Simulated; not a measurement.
**Collinear magnetic orders of hypothetical KMnS2**

Wanted: the moments of hypothetical KMnS2 and the energy of each order that was tried.

Calculated with an electronic-structure code; LDA with U = 4 eV on Mn d; plane-wave spin-polarised DFT, collinear, default PAW files, relaxation of atoms and cell.

### 1. The structure

The structure is tetragonal, space group I-4m2 (No. 119). Conventional cell: a = 3.834 Å, b = 3.834 Å, c = 13.402 Å, α = 90.00°, β = 90.00°, γ = 90.00°. Nearest to K lie 8 S at 3.40 Å. Nearest to Mn lie 4 S at 2.32 Å. S has 2 Mn at 2.32 Å and 4 K at 3.40 Å nearest. invented: RbMnSe2 (I-4m2) with S for Se, K for Rb. Farther neighbours and most contacts between anions are not listed.

### 2. A first, coarse relaxation

Lattice and positions are set free, within the symmetry that the program keeps.

Input file input.yaml:

```yaml
crystal:
  lattice:
    - [-1.91703, 1.91703, 6.700895]
    - [1.91703, -1.91703, 6.700895]
    - [1.91703, 1.91703, -6.700895]
  atoms:
    - { symbol: K, position: [0.0, 0.0, 0.0] }
    - { symbol: Mn, position: [0.25, 0.75, 0.5], spin: 4.5 }
    - { symbol: S, position: [0.652579, 0.652579, 0.0] }
    - { symbol: S, position: [0.347421, 0.347421, 0.0] }
magnetization:
  spin_polarized: true
kpoints:
  mp_grid: { grid: [6, 6, 6] }
hamiltonian:
  xc: lda
  hubbard: { sites: [{ species: Mn, l: d, u_eff: 4.0 }] }
scf:
  occupations: { method: fermi_dirac, width: 0.1 }
  lower_state_search: "off"
relax:
  adjacent_minimum: "off"
  f_tol: 0.05
  max_steps: 40
  cell: { stress_tol: 0.5 }
```

On the command line:

```bash
dft run input.yaml --threads 2 --pin off --max-ram 5120MiB --backend cpu --events-out ev --progress --plain --runs-dir out
```

Numbers of over 12 decimals in the logs are rounded to 6 here.

The log of the run:

```text
basis.fft_grid_basis auto: the FFT boxes are laid along the combinations [[1, 0, 1], [0, 1, 1], [0, 0, 1]] of the cell's own vectors, 3.834, 3.834 and 7.229 Å long. The dense box has 27×27×50 points. Along the cell's own vectors, as sized, it would have 50×50×50, 3.43 times as many. Of the 8 symmetry operations that the crystal satisfies within crystal.symmetry.tolerance (time reversal apart; of a slab, those that ke [...]
K: projections on atomic orbitals take those of the free atom [Ne] 3s2 3p6 4s1, of charge +0.00 (hamiltonian.pseudopotentials.projection_atoms); the dataset's partial waves leave at most 2.3e-7 of an orbital's norm unspanned inside its sphere
Mn: projections on atomic orbitals take those of the free atom [Ne] 3s2 3p6 3d5 4s2, of charge +0.00 (hamiltonian.pseudopotentials.projection_atoms); the dataset's partial waves leave at most 9.0e-7 of an orbital's norm unspanned inside its sphere
S: projections on atomic orbitals take those of the free atom [Ne] 3s2 3p4, of charge +0.00 (hamiltonian.pseudopotentials.projection_atoms); the dataset's partial waves leave at most 1.6e-7 of an orbital's norm unspanned inside its sphere
Engine: dft, aarch64-unknown-linux-gnu
Pseudopotentials: kind: paw
Pseudopotential: K, paw, valence charge 9, recommended cutoff 420 eV (normal), K.paw
Pseudopotential: Mn, paw, valence charge 15, recommended cutoff 420 eV (normal), Mn.paw
Pseudopotential: S, paw, valence charge 6, recommended cutoff 420 eV (normal), S.paw
Functional definition: SPW92
  exchange = slater_x
  correlation = pw_c
Crystal: 4 atoms, lattice volume = 98.503 Å³
Basis set: ecut = 420 eV, 1915 PW (Γ), FFT grids on a1+a3, a2+a3, a3
Bands: 25, of which v1, the nominal top of the filled ones, is band 18 counted from 1 (17 counted from 0)
Symmetry: 8 space group operations
Space group: I-4m2 (ITA 119), of the structure as read, at distance tolerance 4.6e-5 Å
Magnetic group: BNS 119.315 (UNI 975), of the structure as read, at distance tolerance 4.6e-5 Å
k-points: 30 of 216 (time reversal used)
Non-local potential: K, projectors of the file, l = 0: 3, l = 1: 2, l = 2: 2
Non-local potential: Mn, projectors of the file, l = 0: 3, l = 1: 2, l = 2: 3, l = 3: 1
Non-local potential: S, projectors of the file, l = 0: 2, l = 1: 2, l = 2: 2
PAW form: soft (Blöchl's): semilocal exchange-correlation on the pseudo side does not see the compensation charge
PAW frozen core: K, regenerated for the run's functional, and the local potential with it (the file was generated under x = pbe(κ = 0.804, μ = 0.219515), c = pbe(β = 0.066725))
PAW frozen core: Mn, regenerated for the run's functional, and the local potential with it (the file was generated under x = pbe(κ = 0.804, μ = 0.219515), c = pbe(β = 0.066725))
PAW frozen core: S, regenerated for the run's functional, and the local potential with it (the file was generated under x = pbe(κ = 0.804, μ = 0.219515), c = pbe(β = 0.066725))
PAW one-centre angular grid: K, 110 points (default); XC on 64 Gauss nodes
PAW one-centre angular grid: Mn, 590 points (default); XC on 64 Gauss nodes
PAW one-centre angular grid: S, 110 points (default); XC on 64 Gauss nodes
Initial density: superposition of atomic densities (chi_scale 0.1, normalization cell, long waves kept (reshape's long-wave potential 0.09 eV rms))
Starting moments: Σ|m| = 4.5 μB on 1 of 4 sites
Initial wavefunctions: pseudopotential atomic-orbital guess
Functional: x = slater, c = lda
SCF iter   1: F=—  HF=-7078.224698 eV  |F-HF|=—  |Δ(HF+E_count)|=         —  Δρ=2.36e-2 (↑2.36e-2 ↓1.60e-2)  dr2=2.24e0  dr2_m=8.62e-2  M=4.059 μB ∫|m|=4.874 μB  β_m=0.30  ethr=3.10e-3  ⟨swp⟩=7.9  Hψ=7350  notcnv=0
[...]
SCF 1 converged in 11 iterations: F = -7077.485820 eV  dr2 = 3.85e-8
[...]
relax step   1: F+E_penalty+E_count = -7077.48581994 eV  Δ(F+E_penalty+E_count) = +0.000e0 eV  max|allowed force component| = 4.881e-1 eV/Å  Δτ_max = 0.0000 Å  P = -1.975 GPa  Ω = 98.503 Å³  (11 SCF iters, dr2 threshold 1.00e-7 eV, accepted)
[...]
relax step   2: F+E_penalty+E_count = -7077.61976652 eV  Δ(F+E_penalty+E_count) = -1.339e-1 eV  max|allowed force component| = 1.709e-1 eV/Å  Δτ_max = 0.1063 Å  P = -0.958 GPa  Ω = 91.919 Å³  energy of the carried Pulay correction = +5.820e-4 eV  (8 SCF iters, dr2 threshold 4.00e-7 eV, accepted)
[...]
relax step   4: F+E_penalty+E_count = -7077.64194381 eV  Δ(F+E_penalty+E_count) = -3.610e-3 eV  max|allowed force component| = 8.826e-3 eV/Å  Δτ_max = 0.0208 Å  P = +0.042 GPa  Ω = 88.490 Å³  energy of the carried Pulay correction = +9.015e-4 eV  (7 SCF iters, dr2 threshold 4.00e-7 eV, accepted)
[...]
relax step   5: F+E_penalty+E_count = -7077.64117289 eV  Δ(F+E_penalty+E_count) = +7.709e-4 eV  max|allowed force component| = 8.895e-3 eV/Å  Δτ_max = 0.0000 Å  P = +0.040 GPa  Ω = 88.490 Å³  stress off target by 1.80e-1 GPa  SCF on the basis re-selected at this cell (its energy is not comparable with the rows above)  (5 SCF iters)
basis re-selected at this cell: Δ(F+E_penalty+E_count) = +7.709e-4 eV, ΔP = -0.002 GPa vs the last step (what re-selecting the basis moved, of the pressure what is left beyond the Pulay correction that the steps carried, after the strain that the cell walked since its last selection, with what the two solves' SCF thresholds leave and, on support functions, any second-order correction that the steps lacked; it is no measure of the basis error at this ecutwfc). The dense FFT grid was sized anew with the basis: this SCF ran on 25×25×48 points, the steps before it on 27×27×50, so part of this shift can come from that change (see relax.cell in the input reference). [rest of the remark cut]
SCF converged after 5 iterations
Magnetization: 4.0051 μB (20.0026 up, 15.9974 down)
Absolute magnetization: 4.8913 μB (∫|ρ↑−ρ↓|, with the PAW one-centre terms)
Spin contamination: 0.5121 ħ² per cell (⟨S²⟩ above its minimum at these occupations)
Per-site moments (μB) at R_I (Å): [(0.00684258, 1.315869), (3.938706, 0.959235), (-0.168354, 0.959235), (-0.168354, 0.959235)]
Free energy (F): -7077.641173 eV
Harris-Foulkes:  -7077.641173 eV  (|F-HF|=1.13e-9)
Internal energy: -7077.581255 eV  (E = F + TS)
E sigma→0 (E₀):  -7077.611214 eV
Entropy (-TS):   -0.059918 eV (-14.980 meV/atom)
Fermi energy:    5.772712 eV
--- Per-component energies (eV) ---
  E_band       = -457.463276
  E_kinetic    = 767.278174
  E_local      = -3631.063642  (includes V_loc(G=0)·N_el)
  E_nonlocal   = 326.987066
  E_hartree    = 1456.378314
  E_xc         = -436.343255
  E_vxc        = -481.639441  (∫ρ·V_xc dr)
  E_hubbard    = 1.207711  (on-site DFT+U / exact-exchange correction)
  E_vhub       = -8.228978  (the Hubbard potential's part of the band-sum identity)
  E_paw        = -3125.599876  (= ΣΔE_a)
  E_vpaw       = -343.552838  (= ΣTr[D̂ρ^β])
  E_aug_tail   = -0.000009  (compensation charges beyond the density's cutoff)
  E_ewald      = -2437.373585
  E_core_change = 0.947848  (= ΣΔE_core)
  E_smearing   = -0.059918  (= −TS)
  E_closure    = -0.000000  (closes the sum)
  Σ components = -7077.641173   (vs F -7077.641173, Δ=0.00e0)
--- Forces (eV/Å), atoms counted from 1 ---
  atom   1  K     -0.00000000     0.00000000     0.00000000
  atom   2  Mn    -0.00000000    -0.00000000     0.00000000
  atom   3  S      0.00000000     0.00000000    -0.00889486
  atom   4  S     -0.00000000     0.00000000     0.00889486
  max |Σ_I F_I| component: 6.18e-18 eV/Å
--- Stress (GPa, compression-positive) ---
       -0.030103       0.000000      -0.000000
        0.000000      -0.030103       0.000000
       -0.000000       0.000000       0.179679
  P = ⅓ Tr σ = 0.0398 GPa (0.398 kbar)
Occupation matrices written to <dir>
--- Relaxed structure (4 steps of the walk, 4 accepted, 1 SCFs on fresh bases) ---
  F+E_penalty+E_count = -7077.64117289 eV   max|allowed force component| = 8.895e-3 eV/Å   (the final SCF, on the basis selected at the relaxed cell)
  cell:  # Å, volume = 88.4898 Å³
    - [-1.839873, 1.839873, 6.535178]
    - [1.839873, -1.839873, 6.535178]
    - [1.839873, 1.839873, -6.535178]
  atoms:
    - { symbol: K, position: [0, 0, 0] }
    - { symbol: Mn, position: [0.250000, 0.75, 0.5] }
    - { symbol: S, position: [0.641195, 0.641195, 0] }
    - { symbol: S, position: [0.358805, 0.358805, 0] }
```

Elapsed: 27 s, on 2 threads of Arm Neoverse V2, shared host; peak memory 0.45 GiB; 52 s of CPU time.

Step by step:

```tsv
step	energy less that of the first step (eV)	largest force component (eV/Å)	pressure (GPa)	volume (Å³)
1	0.0000	0.4881	-1.97	98.50
2	-0.1339	0.1709	-0.96	91.92
3	-0.1525	0.0849	0.34	87.46
4	-0.1561	0.0088	0.04	88.49
5*	-0.1554	0.0089	0.04	88.49
```

Relaxation steps marked * repeat the geometry before them on a plane-wave basis chosen anew for their cell, so energy and pressure can jump there.

The run keeps the 8 symmetry operations that it works with, so distortions that break them were not tested.

```tsv
conventional cell, symmetrised	before	after	change
a (Å)	3.834	3.680	-4.0 %
b (Å)	3.834	3.680	-4.0 %
c (Å)	13.402	13.070	-2.5 %
volume (Å³/atom)	24.63	22.12	-10.2 %
```

The atoms that moved most (Å, as changes of fractional coordinates times the final cell):

```tsv
atom	dx	dy	dz	length
S4	0.000	0.000	0.149	0.149
S3	0.000	0.000	-0.149	0.149
```

The relaxation ends with a largest force component of 0.0089 eV/Å and a pressure of 0.04 GPa.

### 3. Relaxation

This relaxation starts from the cell in which the run before ended, with a plane-wave basis chosen for that cell.

input.yaml, the sections that differ from step 2:

```yaml
crystal:
  lattice:
    - [-1.83987337, 1.83987337, 6.53517771]
    - [1.83987337, -1.83987337, 6.53517771]
    - [1.83987337, 1.83987337, -6.53517771]
  atoms:
    - { symbol: K, position: [0.0, 0.0, 0.0] }
    - { symbol: Mn, position: [0.25, 0.75, 0.5], spin: 4.5 }
    - { symbol: S, position: [0.64119469, 0.64119469, 0.0] }
    - { symbol: S, position: [0.35880531, 0.35880531, 0.0] }
kpoints:
  mp_grid: { grid: [10, 10, 10] }
relax:
  adjacent_minimum: "off"
  f_tol: 0.01
  max_steps: 60
  cell: {}
# magnetization, hamiltonian, scf: as in step 2
```

The log of the run:

```text
[...]
Crystal: 4 atoms, lattice volume = 88.490 Å³
Basis set: ecut = 420 eV, 1737 PW (Γ), FFT grids on a1+a3, a2+a3, a3
Bands: 25, of which v1, the nominal top of the filled ones, is band 18 counted from 1 (17 counted from 0)
Symmetry: 8 space group operations
[...]
k-points: 102 of 1000 (time reversal used)
[...]
Starting moments: Σ|m| = 4.5 μB on 1 of 4 sites
[...]
SCF iter   1: F=—  HF=-7078.497988 eV  |F-HF|=—  |Δ(HF+E_count)|=         —  Δρ=2.38e-2 (↑2.38e-2 ↓1.74e-2)  dr2=2.64e0  dr2_m=8.68e-2  M=4.093 μB ∫|m|=4.860 μB  β_m=0.30  ethr=3.10e-3  ⟨swp⟩=7.3  Hψ=24701  notcnv=0
[...]
SCF iter  11: F=-7077.649988 eV  HF=-7077.649988 eV  |F-HF|=4.41e-8  |Δ(HF+E_count)|=   2.43e-8  Δρ=4.95e-6 (↑4.95e-6 ↓3.07e-6)  dr2=5.50e-8  dr2_m=1.30e-9  M=4.003 μB ∫|m|=4.901 μB  ethr=2.78e-10  ⟨swp⟩=3.6  Hψ=13445  notcnv=0
SCF 1 converged in 11 iterations: F = -7077.649988 eV  dr2 = 5.50e-8
[...]
relax step   1: F+E_penalty+E_count = -7077.64998800 eV  Δ(F+E_penalty+E_count) = +0.000e0 eV  max|allowed force component| = 2.477e-3 eV/Å  Δτ_max = 0.0000 Å  P = +0.023 GPa  Ω = 88.490 Å³  (11 SCF iters, dr2 threshold 1.00e-7 eV, accepted)
[...]
relax step   2: F+E_penalty+E_count = -7077.65035041 eV  Δ(F+E_penalty+E_count) = -3.624e-4 eV  max|allowed force component| = 7.462e-3 eV/Å  Δτ_max = 0.0013 Å  P = +0.011 GPa  Ω = 88.524 Å³  energy of the carried Pulay correction = -3.404e-6 eV  (6 SCF iters, dr2 threshold 1.03e-7 eV, accepted)
[...]
relax step   4: F+E_penalty+E_count = -7077.65074608 eV  Δ(F+E_penalty+E_count) = -2.692e-6 eV  max|allowed force component| = 1.501e-3 eV/Å  Δτ_max = 0.0000 Å  P = +0.016 GPa  Ω = 88.442 Å³  stress off target by 1.66e-2 GPa  SCF on the basis re-selected at this cell (its energy is not comparable with the rows above)  (6 SCF iters)
basis re-selected at this cell: Δ(F+E_penalty+E_count) = -2.692e-6 eV, ΔP = +0.000 GPa vs the last step (what re-selecting the basis moved, of the pressure what is left beyond the Pulay correction that the steps carried, after the strain that the cell walked since its last selection, with what the two solves' SCF thresholds leave and, on support functions, any second-order correction that the steps lacked; it is no m [...]
SCF converged after 6 iterations
Magnetization: 4.0047 μB (20.0023 up, 15.9977 down)
Absolute magnetization: 4.9018 μB (∫|ρ↑−ρ↓|, with the PAW one-centre terms)
[...]
Per-site moments (μB) at R_I (Å): [(0.00695689, 1.315961), (3.942901, 0.959471), (-0.170583, 0.959471), (-0.170583, 0.959471)]
Free energy (F): -7077.650746 eV
[...]
Internal energy: -7077.599115 eV  (E = F + TS)
E sigma→0 (E₀):  -7077.624930 eV
Entropy (-TS):   -0.051632 eV (-12.908 meV/atom)
Fermi energy:    5.791800 eV
[...]
--- Forces (eV/Å), atoms counted from 1 ---
  atom   1  K     -0.00000000     0.00000000    -0.00000000
  atom   2  Mn    -0.00000000     0.00000000     0.00000000
  atom   3  S      0.00000000     0.00000000    -0.00150130
  atom   4  S     -0.00000000     0.00000000     0.00150130
  max |Σ_I F_I| component: 7.91e-18 eV/Å
--- Stress (GPa, compression-positive) ---
        0.016582       0.000000      -0.000000
        0.000000       0.016582       0.000000
       -0.000000       0.000000       0.016322
  P = ⅓ Tr σ = 0.0165 GPa (0.165 kbar)
Occupation matrices written to <dir>
--- Relaxed structure (3 steps of the walk, 3 accepted, 1 SCFs on fresh bases) ---
[...]
cell:  # Å, volume = 88.4424 Å³
    - [-1.830166, 1.830166, 6.601147]
    - [1.830166, -1.830166, 6.601147]
    - [1.830166, 1.830166, -6.601147]
  atoms:
    - { symbol: K, position: [0, 0, 0] }
    - { symbol: Mn, position: [0.25, 0.750000, 0.500000] }
    - { symbol: S, position: [0.641267, 0.641267, 0] }
    - { symbol: S, position: [0.358733, 0.358733, 0] }
```

It took 61 s on 2 threads; peak memory 0.67 GiB.

Relaxation path:

```tsv
step	energy less that of the first step (eV)	largest force component (eV/Å)	pressure (GPa)	volume (Å³)
1	0.0000	0.0025	0.02	88.49
2	-0.0004	0.0075	0.01	88.52
3	-0.0008	0.0015	0.02	88.44
4*	-0.0008	0.0015	0.02	88.44
```

Relaxation steps marked * repeat the geometry before them on a plane-wave basis chosen anew for their cell, so energy and pressure can jump there.

The run keeps the 8 symmetry operations that it works with, so distortions that break them were not tested.

```tsv
conventional cell, symmetrised	before	after	change
a (Å)	3.680	3.660	-0.5 %
b (Å)	3.680	3.660	-0.5 %
c (Å)	13.070	13.202	+1.0 %
volume (Å³/atom)	22.12	22.11	-0.1 %
```

Final coordinates:

```xyz
4
Lattice="-1.8302 1.8302 6.6011 1.8302 -1.8302 6.6011 1.8302 1.8302 -6.6011" Properties=species:S:1:pos:R:3 pbc="T T T"
K     0.0000    0.0000    0.0000
Mn    1.8302    0.0000    3.3006
S     0.0000    0.0000    8.4662
S     0.0000    0.0000    4.7361
```

The cell shrank by 0.1 % in volume.

### 4. Run 1 (ferro +)

A self-consistent run from these starting moments shows which magnetic state they lead to.

All moments start parallel, the simplest order.

input.yaml, the sections that differ from step 3:

```yaml
crystal:
  lattice:
    - [-1.83016643, 1.83016643, 6.60114713]
    - [1.83016643, -1.83016643, 6.60114713]
    - [1.83016643, 1.83016643, -6.60114713]
  atoms:
    - { symbol: K, position: [0.0, 0.0, 0.0] }
    - { symbol: Mn, position: [0.25, 0.75, 0.5], spin: 4.5 }
    - { symbol: S, position: [0.64126724, 0.64126724, 0.0] }
    - { symbol: S, position: [0.35873276, 0.35873276, 0.0] }
scf:
  occupations: { method: fermi_dirac, width: 0.1 }
checkpoint:
  write: ground.run
  compress: false
  write_wavefunctions: false
  write_every: 100000
# magnetization, kpoints, hamiltonian: as in step 3
# relax: removed
```

The log of the run:

```text
[...]
Crystal: 4 atoms, lattice volume = 88.442 Å³
Basis set: ecut = 420 eV, 1723 PW (Γ), FFT grids on a1+a3, a2+a3, a3
Bands: 25, of which v1, the nominal top of the filled ones, is band 18 counted from 1 (17 counted from 0)
Symmetry: 8 space group operations
[...]
k-points: 102 of 1000 (time reversal used)
[...]
Starting moments: Σ|m| = 4.5 μB on 1 of 4 sites
[...]
SCF iter   1: F=—  HF=-7078.288155 eV  |F-HF|=—  |Δ(HF+E_count)|=         —  Δρ=2.17e-2 (↑2.17e-2 ↓2.11e-2)  dr2=2.77e0  dr2_m=9.34e-2  M=4.137 μB ∫|m|=4.808 μB  β_m=1.00  ethr=3.10e-3  ⟨swp⟩=7.2  Hψ=24692  notcnv=0
[...]
SCF iter  11: F=—  HF=-7077.650446 eV  |F-HF|=—  |Δ(HF+E_count)|=   2.53e-4  Δρ=4.64e-4 (↑4.39e-4 ↓4.64e-4)  dr2=1.98e-6  dr2_m=1.65e-4  M=4.005 μB ∫|m|=4.908 μB  β_m=0.30  ethr=4.50e-8  ⟨swp⟩=2.0  Hψ=8384  notcnv=0  defer=267
[...]
spin-set hold released at iteration 11 (site moments contracting): the magnetisation degrees of freedom join the quasi-Newton model from the next iteration; the mixer history was flushed
SCF iter  12: F=—  HF=-7077.650583 eV  |F-HF|=—  |Δ(HF+E_count)|=   1.37e-4  Δρ=3.75e-4 (↑3.43e-4 ↓3.75e-4)  dr2=3.84e-6  dr2_m=1.05e-4  M=4.005 μB ∫|m|=4.907 μB  β_m=0.65  ethr=5.50e-9  ⟨swp⟩=2.0  Hψ=8475  notcnv=0  defer=267
[...]
SCF iter  18: F=-7077.650746 eV  HF=-7077.650746 eV  |F-HF|=1.37e-10  |Δ(HF+E_count)|=   3.72e-9  Δρ=4.38e-7 (↑4.38e-7 ↓3.18e-7)  dr2=4.27e-10  dr2_m=4.20e-11  M=4.005 μB ∫|m|=4.902 μB  ethr=5.37e-11  ⟨swp⟩=1.0  Hψ=12845  notcnv=0
SCF 1 converged in 18 iterations: F = -7077.650746 eV  dr2 = 4.27e-10
[...]
SCF converged after 18 iterations
an eigenvalue changed by more than its tolerance at an iteration that met the thresholds in force, so the SCF went on 1 time: the last check found none over its tolerance
Magnetization: 4.0047 μB (20.0023 up, 15.9977 down)
Absolute magnetization: 4.9018 μB (∫|ρ↑−ρ↓|, with the PAW one-centre terms)
[...]
Per-site moments (μB) at R_I (Å): [(0.0069569, 1.315961), (3.942900, 0.959471), (-0.170583, 0.959471), (-0.170583, 0.959471)]
Free energy (F): -7077.650746 eV
[...]
Internal energy: -7077.599115 eV  (E = F + TS)
E sigma→0 (E₀):  -7077.624930 eV
Entropy (-TS):   -0.051632 eV (-12.908 meV/atom)
Fermi energy:    5.791802 eV
[...]
Occupation matrices written to <dir>
```

It took 29 s on 2 threads; peak memory 0.64 GiB.

Site moment by atom:

```tsv
atom	site moment (μB)
K1	0.01
Mn2	3.94
S3	-0.17
S4	-0.17
```

The run ends ferromagnetic, with moments up to 3.94 μB.

(Continued in part 2 of 2.)

[Logs and program files are shortened in this print: banners, set-up blocks, solver, clock and traceback lines can be left out without a mark of their own.]

[Logs are printed without paths, hosts, clocks, repeated set-up lines and the standing remarks that a program may print on its own settings, such as how far it seeks lower states.]

[Hosts, paths, dates, database ids (printed as entryN), source tags and the programs' standing remarks are cut or masked in the printed files.]

[Where a cell is said to come from a database of computed structures, the database is the Materials Project.]
